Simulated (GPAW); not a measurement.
**NaH: what the settings do to the optical spectrum**

How far do the settings move the optical read-outs of NaH?

Calculated with GPAW 26.7.0; DFT, PBE, plane-wave PAW (GPAW data sets), scalar-relativistic, RPA, optical limit.

**1. Starting point**

Symmetry: Fm-3m, No. 225, cubic system. The conventional cell has a = 4.880 Å, b = 4.880 Å, c = 4.880 Å, α = 90.00°, β = 90.00°, γ = 90.00°. Nearest to Na lie 6 H at 2.44 Å. H has 6 Na at 2.44 Å nearest. Farther neighbours are not listed.

**2. Ground state**

The self-consistent density comes first; it also tells whether there is a gap, which decides the occupations and the need for a Drude term.

This step: DFT, PBE, plane-wave PAW (GPAW data sets), scalar-relativistic, ground state (GPAW 26.7.0).

gs.py

```python
from ase import Atoms
from ase.dft.bandgap import bandgap
from gpaw import GPAW, PW, FermiDirac

atoms = Atoms(['Na', 'H'],
              cell=[[0.000000000000, 2.440000000000, 2.440000000000],
                    [2.440000000000, 0.000000000000, 2.440000000000],
                    [2.440000000000, 2.440000000000, 0.000000000000]],
              scaled_positions=[[0.000000000000, 0.000000000000, 0.000000000000],
                                [0.500000000000, 0.500000000000, 0.500000000000]],
              pbc=[True, True, True])
atoms.calc = GPAW(mode=PW(500), xc='PBE', kpts={'size': (8, 8, 8), 'gamma': True},
                  occupations=FermiDirac(0.05), maxiter=150, txt='gs.txt')
print('energy (eV)', atoms.get_potential_energy())
print('Fermi level (eV)', atoms.calc.get_fermi_level())
print('valence electrons', atoms.calc.get_number_of_electrons())
print('gap (eV)', bandgap(atoms.calc, output=None)[0])
print('direct gap (eV)', bandgap(atoms.calc, direct=True, output=None)[0])
atoms.calc.write('gs.gpw')
```

Launch:

```
> OMP_NUM_THREADS=1 python gs.py
```

Numbers of over 12 decimals in the logs are rounded to 6 here.

Output:

```text
__  _  _
 | _ |_)|_||  |
 |__||  | ||/\| - 26.7.0

Versions:
  Python: 3.12.14
  ASE:    3.29.0
  Numpy:  2.5.5
  Scipy:  1.18.1
  Libxc:  7.0.0

Input parameters:
  mode=PW(ecut=500.0),
  kpts=MonkhorstPack(size=(8, 8, 8), gamma=True),
  maxiter=150,
  occupations=Occupations(name='fermi-dirac', width=0.05, fixmagmom=False),
  xc=XC(name='PBE')

Diagonalizing LCAO Hamiltonian
Converting LCAO to pw mode

[...]
|          6 |        14.975 |     0.000 |
|          7 |        14.975 |     0.000 |

Gap: 3.718 eV
Transition (v -> c):
  (s=0, k=16, n=3, [0.50, 0.25, -0.25]) -> (s=0, k=28, n=4, [0.50, 0.50, 0.50])
Direct/indirect transitions are different
Direct gap: 4.557 eV
Transition at: (s=0, k=28, n=3, [0.50, 0.50, 0.50])

--- standard output ---
energy (eV) -5.091423
Fermi level (eV) -0.014327
valence electrons 8.0
gap (eV) 3.717909
direct gap (eV) 4.556828
[key lines of the parts left out:]
Converged in 8 steps
Free energy:      -5.091423
dipole moment: (-4.555795, -4.555795, -4.555795)  # |e|*Ang
```

The job ended after 4.8 s (1 thread of Arm Neoverse V1, shared host; peak memory 0.12 GiB).

Numbers from this step:

```
energy                 : -5.091 eV
Fermi energy           : -0.01433 eV
gap on the k-mesh      : 3.718 eV
direct gap on the mesh : 4.557 eV
electrons              : 8
```

There is a gap, 3.72 eV on this mesh (points off the mesh can give less), so no carriers' term is needed.

**3. Bands for the response**

The response needs many more empty bands than the density does.

This step: DFT, PBE, plane-wave PAW (GPAW data sets), scalar-relativistic, bands at fixed density (GPAW 26.7.0).

nscf.py

```python
from ase.dft.bandgap import bandgap
from gpaw import GPAW, FermiDirac

calc = GPAW('gs.gpw').fixed_density(kpts={'size': (12, 12, 12), 'gamma': True}, nbands=27, convergence={'bands': 21},
                                    occupations=FermiDirac(0.001), txt='nscf.txt')
print('gap (eV)', bandgap(calc, output=None)[0])
print('direct gap (eV)', bandgap(calc, direct=True, output=None)[0])
print('top band over the Fermi level (eV)', min(calc.get_eigenvalues(kpt=k)[20] for k in range(len(calc.get_ibz_k_points()))) - calc.get_fermi_level())
calc.write('full.gpw', mode='all')
```

Launch:

```
> OMP_NUM_THREADS=1 python nscf.py
```

Output:

```text
Diagonalizing LCAO Hamiltonian
Converting LCAO to pw mode
convergence criteria:
- Maximum integral of absolute [eigenst]ate change: 4e-08 eV^2 / valence electron
maximum number of iterations: 150

SCF iterations
|iter     |      energy | eigst |  dens |
|iter:   1||             | +3.48 |       |
|iter:   2||             | +1.61 |       |
|iter:   3||             | -1.10 |       |
|iter:   4||             | -2.93 |       |
|iter:   5||             | -4.85 |       |
|iter:   6||             | -6.48 |       |
|iter:   7||             | -7.28 |       |
|iter:   8||             | -7.88c|       |
SCF steps: 8
  __  _  _
 | _ |_)|_||  |
 |__||  | ||/\| - 26.7.0

Versions:
  Python: 3.12.14
  ASE:    3.29.0
  Numpy:  2.5.5
  Scipy:  1.18.1
  Libxc:  7.0.0

Input parameters:
  mode=PW(ecut=500.0),
  convergence={'bands': 21},
  gpts=array([18, 18, 18]),
  kpts=MonkhorstPack(size=(12, 12, 12), gamma=True),
  maxiter=150,
  nbands=27,
  occupations=Occupations(name='fermi-dirac', width=0.001, fixmagmom=False),
  parallel={},
  xc=XC(name='PBE')

--- standard output ---
gap (eV) 3.717909
direct gap (eV) 4.556828
top band over the Fermi level (eV) 33.800675
```

It took 23 s on 1 thread; peak memory 0.16 GiB.

**4. Dielectric function, RPA**

Local fields let the induced charge screen the field inside the cell, which as a rule lowers ε, most along directions where the density is uneven.

This step: DFT, PBE, plane-wave PAW (GPAW data sets), scalar-relativistic, RPA, optical limit (GPAW 26.7.0).

df.py

```python
from gpaw.response.df import DielectricFunction

df = DielectricFunction('full.gpw', frequencies={'type': 'nonlinear', 'domega0': 0.03, 'omega2': 8},
                        ecut=60,
                        eta=0.2,
                        nbands=21,
                        txt='df.txt')
for direction in ['x']:
    df.get_dielectric_function(xc='RPA', direction=direction, filename=f'df_{direction}.csv')
```

Launch:

```
> OMP_NUM_THREADS=1 python df.py
```

Output:

```text
Using integrator: PointIntegrator
NonLinearFrequencyDescriptor(from 0.000 to 65.973 eV, 499 points)
Nonperiodic BCs:  [False False False]
Using integrator: PointIntegrator
NonLinearFrequencyDescriptor(from 0.000 to 65.973 eV, 499 points)
Nonperiodic BCs:  [False False False]

Calculating chi0 body with:
    Ground state adapter containing:
    Number of spins: 1
    Number of kpoints: 1728
    Number of irreducible kpoints: 72
    Number of completely occupied states: 4
    Number of partially occupied states: 4

    Linear response parametrization:
    q_c: [0.0, 0.0, 0.0]
[...]
Calculating chi0 optical extensions with:
    Ground state adapter containing:
    Number of spins: 1
    Number of kpoints: 1728
    Number of irreducible kpoints: 72
    Number of completely occupied states: 4
    Number of partially occupied states: 4

    Linear response parametrization:
    Number of frequency points: 499
    Planewave cutoff: 60.0
    Number of bands: 21
    Number of planewaves: 27
    Broadening (eta): 0.2
Integrating chi0 head and wings.

Symmetries of q_c:
    Direct symmetries (Uq -> q): 48
    Indirect symmetries (TUq -> q): 0
In total 48 allowed symmetries.

72 groups of equivalent kpoints. 95.833333% reduction.

Integral kind: spectral function wings
```

It took 4.5 s on 1 thread; peak memory 0.18 GiB.

This step gave:

* electronic dielectric constant ε∞, mean over x, y and z (by symmetry where fewer were run): 2.803
* main peak of Im epsilon, first axis: 5.554 eV
* centre of weight of the strongest loss peak in the window: 10.63 eV

Values under the direct gap are tails of Lorentzian lines. The Im ε, E ∥ x by photon energy; read off at these points:

```
photon energy (eV)  Im ε, E ∥ x
              0.00            0
              0.50       0.0100
              1.00       0.0210
              1.50       0.0343
              2.00       0.0520
              2.50       0.0777
              3.00        0.120
              3.50        0.200
              4.00        0.401
              4.50         1.37
              5.00         4.57
              5.50         6.91
              5.56         7.01
              6.00         4.61
              6.50         3.25
              7.00         1.92
              7.50         2.08
              8.00         1.15
              8.50        0.941
              9.00        0.962
              9.50        0.746
             10.00        0.578
             10.50        0.656
             11.00        0.507
             11.50        0.470
             12.00        0.480
             12.50        0.290
             13.00        0.386
             13.50        0.229
             14.00        0.343
             14.50        0.232
             15.00        0.233
             15.50        0.208
             16.00        0.129
             16.50        0.131
             17.00        0.140
             17.50        0.118
             18.00       0.0949
             18.50       0.0771
             19.00       0.0673
             19.50       0.0747
             20.00       0.0672
             20.50       0.0869
             21.00        0.112
             21.50        0.139
```

The Im ε, E ∥ x has its highest peak at 5.56 eV. 

**5. ALDA kernel**

ALDA on top of RPA lets exchange and correlation respond too.

This step: DFT, PBE, plane-wave PAW (GPAW data sets), scalar-relativistic, linear-response TDDFT with the ALDA kernel, optical limit (GPAW 26.7.0).

Edit df.py of step 4 so:

```diff
@@ -8,2 +8,2 @@
 for direction in ['x']:
-    df.get_dielectric_function(xc='RPA', direction=direction, filename=f'df_{direction}.csv')
+    df.get_dielectric_function(xc='ALDA', direction=direction, filename=f'df_{direction}.csv')
```

Launch:

```
> OMP_NUM_THREADS=1 python df.py
```

Output:

```text
Using integrator: PointIntegrator
NonLinearFrequencyDescriptor(from 0.000 to 65.973 eV, 499 points)
Nonperiodic BCs:  [False False False]
Using integrator: PointIntegrator
NonLinearFrequencyDescriptor(from 0.000 to 65.973 eV, 499 points)
Nonperiodic BCs:  [False False False]

Calculating chi0 body with:
    Ground state adapter containing:
    Number of spins: 1
    Number of kpoints: 1728
    Number of irreducible kpoints: 72
    Number of completely occupied states: 4
    Number of partially occupied states: 4

    Linear response parametrization:
    q_c: [0.0, 0.0, 0.0]
[...]
Calculating chi0 optical extensions with:
    Ground state adapter containing:
    Number of spins: 1
    Number of kpoints: 1728
    Number of irreducible kpoints: 72
    Number of completely occupied states: 4
    Number of partially occupied states: 4

    Linear response parametrization:
    Number of frequency points: 499
    Planewave cutoff: 60.0
    Number of bands: 21
    Number of planewaves: 27
    Broadening (eta): 0.2
Integrating chi0 head and wings.

Symmetries of q_c:
    Direct symmetries (Uq -> q): 48
    Indirect symmetries (TUq -> q): 0
In total 48 allowed symmetries.

72 groups of equivalent kpoints. 95.833333% reduction.

Integral kind: spectral function wings
```

It took 5.1 s on 1 thread; peak memory 0.32 GiB.

Numbers from this step:

| Item | Value |
| --- | --- |
| electronic dielectric constant ε∞, mean over x, y and z (by symmetry where fewer were run) | 3.031 |
| main peak of Im epsilon, first axis | 5.466 eV |
| centre of weight of the strongest loss peak in the window | 10.79 eV |

The runs together. Im ε against photon energy; read off at these points:

```
photon energy (eV)  base run  ALDA kernel
               0.0         0            0
               1.0    0.0210       0.0253
               2.0    0.0520       0.0632
               3.0     0.120        0.149
               4.0     0.401        0.522
               5.0      4.57         6.45
               5.5      6.91         8.36
               5.6      6.92         7.74
               6.0      4.61         4.75
               7.0      1.92         1.87
               8.0      1.15         1.12
               9.0     0.962        0.918
              10.0     0.578        0.560
              11.0     0.507        0.456
              12.0     0.480        0.415
              13.0     0.386        0.346
              14.0     0.343        0.315
              15.0     0.233        0.191
              16.0     0.129       0.0969
              17.0     0.140        0.110
              18.0    0.0949       0.0727
              19.0    0.0673       0.0607
              20.0    0.0672       0.0687
              21.0     0.112        0.115
```

ε∞ goes from 2.80 to 3.03, the main peak goes from 5.55 to 5.47 eV and the centre of weight of the strongest loss peak goes from 10.6 to 10.8 eV, at about the same cost with the bands' step included (this step alone took 5.1 s, against 4.5 s).

**6. Results**

```yaml
electronic_dielectric_constant_eps_infinity_mean_over_x_y_and_z_by_symmetry_where_fewer_were_run_rpa: 2.80
main_peak_of_im_epsilon_first_axis: 5.55 eV
centre_of_weight_of_the_strongest_loss_peak_in_the_window_first_axis: 10.6 eV
```

ε∞ moves in “ALDA kernel” (+8 %). On the mesh the gap is 3.72 eV and the least direct gap 4.56 eV, so on this mesh the band edges lie at different points. In the base spectrum excitons and phonon-assisted transitions are missing; PBE gaps are as a rule too small, which pulls the onset down and ε∞ up. The sum runs over mesh points, so small or evenly spaced maxima can still be ripples of the mesh.

[Machine, clock and banner lines and Python warnings are left out of the logs.]

[Logs are printed without paths, hosts, clocks, repeated set-up lines and the standing remarks that a program may print on its own settings, such as how far it seeks lower states.]

[Hosts, paths, dates, database ids (printed as entryN), source tags and the programs' standing remarks are cut or masked in the printed files.]
